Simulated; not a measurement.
## Sensitivity of the G0W0 gap of SrZrO3 (P4mm)

A base run on SrZrO3 (P4mm), then changed inputs.

Main program and level: unnamed code; G0W0 on LDA, plane waves, PAW; PAW set soft_1.

**1. Starting point**

Symmetry: P4mm, No. 99, tetragonal system. The conventional cell has a = 4.177 Å, b = 4.177 Å, c = 4.275 Å, α = 90.00°, β = 90.00°, γ = 90.00°. Nearest to Sr lie 12 O at 2.68 to 3.34 Å. Zr has 6 O at 2.03 to 2.25 Å nearest. Nearest to O lie 2 Zr at 2.03 to 2.25 Å and 4 Sr at 2.97 Å. Nearest to O lie 2 Zr at 2.10 Å and 4 Sr at 2.68 to 3.34 Å. Farther neighbours and most contacts between anions are not listed.

The cell and positions are those that the Materials Project relaxed with its own functionals (PBE, PBE+U or r2SCAN), kept fixed.

**2. The base run: 4×4×4 mesh, 274 empty bands, screening to 138 eV, PAW set soft_1 files**

G0W0 replaces the xc potential by the self-energy, built once from these orbitals. Only a window of levels is corrected, while the sums run over the empty bands that the input names. This step takes PAW set soft_1 files.

input.yaml

```yaml
crystal:
  lattice:
    - [4.176861, 0.0, 0.0]
    - [0.0, 4.176861, 0.0]
    - [0.0, 0.0, 4.274988]
  atoms:
    - { symbol: Sr, position: [0.5, 0.5, 0.558984] }
    - { symbol: Zr, position: [0.0, 0.0, 0.004599] }
    - { symbol: O, position: [0.0, 0.0, 0.479002] }
    - { symbol: O, position: [0.5, 0.0, 0.950708] }
    - { symbol: O, position: [0.0, 0.5, 0.950708] }
kpoints:
  mp_grid: { grid: [4, 4, 4] }
hamiltonian:
  xc: lda
  pseudopotentials: { kind: paw, paw: { folder: soft_1 }, xc_functional: pbe }
scf:
  occupations: { method: fixed }
gw:
  n_empty_bands: 274
  ecut_chi: 138
  qp_bands: [v2, c2]
  qp_kpoints: band_edges
  screening: { model: contour_deformation }
```

Launch:

```sh
$ dft run input.yaml --threads 3 --pin off --max-ram 92160MiB --backend cuda --events-out ev --progress --plain --runs-dir out --devices 1 --max-vram 13GiB
```

Numbers of over 12 decimals in the logs are rounded to 6 here.

What it wrote:

```text
GPUs: using 1 of 1 available (devices: 1).
Engine: dft, x86_64-unknown-linux-gnu
Pseudopotentials: kind: paw
Pseudopotential: Sr, paw, valence charge 10, recommended cutoff 420 eV (normal), soft_1/Sr.paw
Pseudopotential: Zr, paw, valence charge 12, recommended cutoff 420 eV (normal), soft_1/Zr.paw
Pseudopotential: O, paw, valence charge 6, recommended cutoff 420 eV (normal), soft_1/O.paw
Functional definition: SPW92
  exchange = slater_x
  correlation = pw_c
device memory: the entry about to start is reckoned to put 0.7 GiB on a device that reports 34.6 GiB free (of which the cap on the GPU budget leaves the run 13.0 GiB)
GPU FFT provider: cuFFT
GPU libraries: cuBLAS 13.8.2, cuFFT 12.4.0, cuSOLVER 12.3.4
Crystal: 5 atoms, lattice volume = 74.582 Å³
Basis set: ecut = 420 eV, 1407 PW (Γ)
Bands: 25, of which v1, the nominal top of the filled ones, is band 20 counted from 1 (19 counted from 0)
Symmetry: 8 space group operations
Space group: P4mm (ITA 99), of the structure as read, at distance tolerance 4.2e-5 Å
k-points: 18 of 64 (time reversal used)
Non-local potential: Sr, projectors of the file, l = 0: 3, l = 1: 2, l = 2: 2
Non-local potential: Zr, projectors of the file, l = 0: 3, l = 1: 2, l = 2: 2, l = 3: 1
Non-local potential: O, projectors of the file, l = 0: 2, l = 1: 2, l = 2: 1
PAW form: soft (Blöchl's): semilocal exchange-correlation on the pseudo side does not see the compensation charge
PAW frozen core: Sr, regenerated for the run's functional, and the local potential with it (the file was generated under x = pbe(κ = 0.804, μ = 0.219515), c = pbe(β = 0.066725))
PAW frozen core: Zr, regenerated for the run's functional, and the local potential with it (the file was generated under x = pbe(κ = 0.804, μ = 0.219515), c = pbe(β = 0.066725))
PAW frozen core: O, regenerated for the run's functional, and the local potential with it (the file was generated under x = pbe(κ = 0.804, μ = 0.219515), c = pbe(β = 0.066725))
PAW one-centre angular grid: Sr, 110 points (default); XC on 64 Gauss nodes
PAW one-centre angular grid: Zr, 590 points (default); XC on 64 Gauss nodes
PAW one-centre angular grid: O, 110 points (default); XC on 64 Gauss nodes
Initial density: superposition of atomic densities (chi_scale 0.1, normalization cell, long waves kept (reshape's long-wave potential 0.00 eV rms))
Initial wavefunctions: pseudopotential atomic-orbital guess
GPU buffer pool allocated for 27000 grid points (all kernels)
GPU transforms: local potential and band sums: pruned to the plane-wave sphere, on 27×27×30
Functional: x = slater, c = lda
SCF iter   1: F=—  HF=-9197.164175 eV  |F-HF|=—  |Δ(HF+E_count)|=         —  Δρ=5.83e-2  dr2=1.92e0  ethr=3.10e-3  ⟨swp⟩=5.4  Hψ=2167  notcnv=0  defer=35
[...]
E_vxc        = -611.109903  (∫ρ·V_xc dr)
  E_paw        = -5904.920637  (= ΣΔE_a)
  E_vpaw       = -273.097783  (= ΣTr[D̂ρ^β])
  E_aug_tail   = 0.002313  (compensation charges beyond the density's cutoff)
  E_ewald      = -2665.752204
  E_core_change = 0.955299  (= ΣΔE_core)
  E_smearing   = -0.000000  (= −TS)
  E_closure    = 0.000000  (closes the sum)
  Σ components = -9196.697716   (vs F -9196.697716, Δ=0.00e0)
--- Band table (eV; the first three rows and the last of 18) ---
  k-point 0: bands = [... 16 lower, 6.9719, 7.4424, 7.4424, 7.6166, 11.2023, 11.7886, 11.7886, 12.0404, ... 1 higher]
  k-point 1: bands = [... 16 lower, 6.5710, 6.5710, 7.5332, 7.5332, 11.3523, 12.6859, 12.6859, 13.1117, ... 1 higher]
  k-point 2: bands = [... 16 lower, 6.3121, 6.3304, 7.5597, 7.5597, 11.5248, 13.7024, 13.7024, 14.4292, ... 1 higher]
  k-point 17: bands = [... 16 lower, 4.8700, 7.8374, 7.9710, 7.9710, 14.0868, 14.0868, 14.2671, 14.2979, ... 1 higher]
--- G₀W₀: contour deformation, 6 samples at zero and on the imaginary axis and 2 off it, 64 q-points, 274 empty bands' worth ---
  eigenvalues of the whole cell's RPA ε∞ on this k-mesh (on a slab, of 1 + 4πα/V) = 4.3960, 4.4055, 4.4055; static W/v taken at q = 0 is 0.227149
  bands read: the sum over 294 bands ends inside a degenerate multiplet in 1 slot, whose members it reads at an even weight; the widest, k=15: bands 294 to 295 (counted from 1) at 1/2 each
  gw.qp_kpoints: band_edges: 15 of 18 stored k-points solved, in 1 pass; an edge of the gap read off the rows below is read off those points alone
    valence top: of the k-points left out ik 9 came nearest to being solved in a further pass, in band 20 (counted from 1, as in the quasiparticle table): it holds the edge there only if its correction is more favourable than any solved in that band by at least 0.495 eV; those differ by 0.079 eV
    conduction bottom: of the k-points left out ik 4 came nearest to being solved in a further pass, in band 21 (counted from 1, as in the quasiparticle table): it holds the edge there only if its correction is more favourable than any solved in that band by at least 1.140 eV; those differ by 0.165 eV
    ik  band        ε_KS         Σx   Σc(E_QP)       V_xc       Z   E_QP_lin       E_QP  E_QP is
     0    19      7.4424   -25.7053     4.3127   -20.8597  0.7481     6.9055     6.9095  root
     0    20      7.6166   -26.4778     4.4961   -21.4309  0.7487     7.0615     7.0657  root
     0    21     11.2023    -9.5170    -4.9126   -15.6753  0.8089    12.4650    12.4480  root
     0    22     11.7886   -10.3540    -4.7413   -16.3463  0.8022    13.0569    13.0395  root
     1    19      7.5332   -26.1569     4.4323   -21.1787  0.7480     6.9833     6.9874  root
     1    20      7.5332   -26.1569     4.4323   -21.1787  0.7480     6.9833     6.9874  root
     1    21     11.3523    -9.7105    -4.9950   -15.9690  0.8065    12.6338    12.6158  root
     1    22     12.6859   -11.2853    -4.9221   -17.5311  0.7883    14.0324    14.0095  root
[...]
17    19      7.9710   -25.3463     4.3433   -20.4852  0.7412     7.4495     7.4532  root
    17    20      7.9710   -25.3463     4.3433   -20.4852  0.7412     7.4495     7.4532  root
    17    21     14.0868    -8.1417    -4.6278   -14.0400  0.8105    15.3774    15.3573  root
    17    22     14.0868    -8.1417    -4.6278   -14.0400  0.8105    15.3774    15.3573  root
[key lines of the parts left out:]
SCF converged after 8 iterations
Free energy (F): -9196.697716 eV
Fermi energy:    7.982274 eV
```

The job ended after 29 s (1 × NVIDIA H100 80GB HBM3 (shared by 6 runs) with 3 threads of AMD EPYC 7R13 (Zen 3), shared host; peak memory 1.4 GiB; 42 s of CPU time).

In the SCF lines HF is the Harris–Foulkes energy and dr2 the Hartree energy of the density residual, in eV; the loop may stop once dr2 is under the threshold and the program's other checks hold. Hψ counts applications of the Hamiltonian.

Numbers from this step:

```yaml
bands_summed: 294
rpa_eps_infinity_on_this_mesh_eigenvalues: 4.396, 4.405, 4.405
plane_waves_in_the_screening_matrix: 257
q_points_in_the_mesh: 64
g0w0_gap_on_the_mesh: 4.984 eV
k_of_the_valence_top: 0, -0.5, -0.5
k_of_the_conduction_bottom: 0, 0, 0
starting_gap_on_the_mesh: 3.220 eV
z_at_the_valence_top: 0.7413
z_at_the_conduction_bottom: 0.8089
least_direct_g0w0_gap_on_the_computed_points: 5.382 eV
```

The gap on the mesh goes from 3.22 eV to 4.98 eV, a correction of +1.76 eV. Between the two edge states, bare exchange in place of the xc potential would open the gap by 11.02 eV, and correlation takes back 9.25 eV.

**3. Variant: larger pair-density box**

Changes to input.yaml since step 2:

```diff
@@ -19,4 +19,4 @@
 gw:
-  n_empty_bands: 274
-  ecut_chi: 138
+  n_empty_bands: 169
+  ecut_chi: 100
   qp_bands: [v2, c2]
@@ -24 +24,2 @@
   screening: { model: contour_deformation }
+  ecutfock_ratio: 2
```

What it wrote:

```text
GPUs: using 1 of 1 available (devices: 1).
[...]
GPU FFT provider: cuFFT
GPU libraries: cuBLAS 13.8.2, cuFFT 12.4.0, cuSOLVER 12.3.4
Crystal: 5 atoms, lattice volume = 74.582 Å³
Basis set: ecut = 420 eV, 1407 PW (Γ)
Bands: 25, of which v1, the nominal top of the filled ones, is band 20 counted from 1 (19 counted from 0)
[... 1 set-up line as in the run before ...]
[...]
k-points: 18 of 64 (time reversal used)
[...]
GPU buffer pool allocated for 27000 grid points (all kernels)
[...]
SCF iter   1: F=—  HF=-9197.164175 eV  |F-HF|=—  |Δ(HF+E_count)|=         —  Δρ=5.83e-2  dr2=1.92e0  ethr=3.10e-3  ⟨swp⟩=5.4  Hψ=2167  notcnv=0  defer=35
[...]
SCF iter   8: F=-9196.697716 eV  HF=-9196.697716 eV  |F-HF|=3.91e-9  |Δ(HF+E_count)|=   2.21e-8  Δρ=8.82e-6  dr2=6.86e-8  ethr=2.50e-10  ⟨swp⟩=10.1  Hψ=2582  notcnv=0
SCF 1 converged in 8 iterations: F = -9196.697716 eV  dr2 = 6.86e-8
[...]
NSCF: frozen V_eff on 18 k-points, pencils in batches of 32, up to order 100
[...]
NSCF: frozen V_eff on 18 k-points
G₀W₀ screening: q 1/18
[... further progress lines ...]
SCF converged after 8 iterations
Free energy (F): -9196.697716 eV
[...]
Internal energy: -9196.697716 eV  (E = F + TS)
E sigma→0 (E₀):  -9196.697716 eV
Fermi energy:    7.982274 eV
[...]
--- Band table (eV; the first three rows and the last of 18) ---
  k-point 0: bands = [... 16 lower, 6.9719, 7.4424, 7.4424, 7.6166, 11.2023, 11.7886, 11.7886, 12.0404, ... 1 higher]
  k-point 1: bands = [... 16 lower, 6.5710, 6.5710, 7.5332, 7.5332, 11.3523, 12.6859, 12.6859, 13.1117, ... 1 higher]
  k-point 2: bands = [... 16 lower, 6.3121, 6.3304, 7.5597, 7.5597, 11.5248, 13.7024, 13.7024, 14.4292, ... 1 higher]
  k-point 17: bands = [... 16 lower, 4.8700, 7.8374, 7.9710, 7.9710, 14.0868, 14.0868, 14.2671, 14.2979, ... 1 higher]
[...]
0    19      7.4424   -25.7053     4.4688   -20.8597  0.7509     7.0636     7.0655  root
     0    20      7.6166   -26.4778     4.6605   -21.4309  0.7513     7.2281     7.2301  root
     0    21     11.2023    -9.5170    -4.8101   -15.6753  0.8098    12.5706    12.5505  root
     0    22     11.7886   -10.3540    -4.6322   -16.3463  0.8034    13.1694    13.1486  root
     1    19      7.5332   -26.1569     4.5927   -21.1787  0.7508     7.1457     7.1477  root
     1    20      7.5332   -26.1569     4.5927   -21.1787  0.7508     7.1457     7.1477  root
     1    21     11.3523    -9.7105    -4.8905   -15.9690  0.8074    12.7416    12.7202  root
     1    22     12.6859   -11.2853    -4.7994   -17.5311  0.7898    14.1599    14.1323  root
[...]
17    19      7.9710   -25.3463     4.4928   -20.4852  0.7445     7.6009     7.6028  root
    17    20      7.9710   -25.3463     4.4928   -20.4852  0.7445     7.6009     7.6028  root
    17    21     14.0868    -8.1417    -4.5262   -14.0400  0.8117    15.4826    15.4588  root
    17    22     14.0868    -8.1417    -4.5262   -14.0400  0.8117    15.4826    15.4588  root
```

It took 25 s on 1 × NVIDIA H100 80GB HBM3 (shared by 6 runs) with 3 threads; peak memory 1.2 GiB.

The G0W0 gap on the mesh is 4.937 eV.

Against the base:

```
              setting  base  variant
          empty bands   274      169
screening cutoff (eV)   138      100
       ecutfock ratio     -        2
```

```
                                    quantity  variant   base
                    starting gap on the mesh    3.220  3.220
                        G0W0 gap on the mesh    4.937  4.984
least direct G0W0 gap on the computed points    5.320  5.382
                        Z at the valence top    0.745  0.741
                  Z at the conduction bottom    0.810  0.809
```

**4. Outcome**

* base: 4.98 eV, 29 s
* larger pair-density box: 4.94 eV, 25 s

**Reading.** Larger pair-density box: the gap moves by −0.05 eV. The variant differs from the base in empty bands, screening cutoff and ecutfock ratio together, so the change can't be laid to one of them. All runs here use a coarse mesh and modest cutoffs; they test settings and are not final values. The 4×4×4 mesh is coarse for this cell (its supercell is 17 Å along the shortest edge). The RPA ε∞ on it, from the LDA start, is 4.40 and 4.41; such meshes misread the long-range screening, most where the gap is narrow. The many-body steps are scalar-relativistic: spin-orbit coupling is not in them.

[Paths, hosts, dates, memory and timing lines, banners, echoed tables and standing remarks are left out of the program output.]

[Logs are printed without paths, hosts, clocks, repeated set-up lines and the standing remarks that a program may print on its own settings, such as how far it seeks lower states.]

[Runs of the session that timed out or met a known fault of the program may be left out.]

[Cells called generated may have been cut or substituted from an entry of the Crystallography Open Database or the Materials Project.]

[Hosts, paths, dates, database ids (printed as entryN), source tags and the programs' standing remarks are cut or masked in the printed files.]
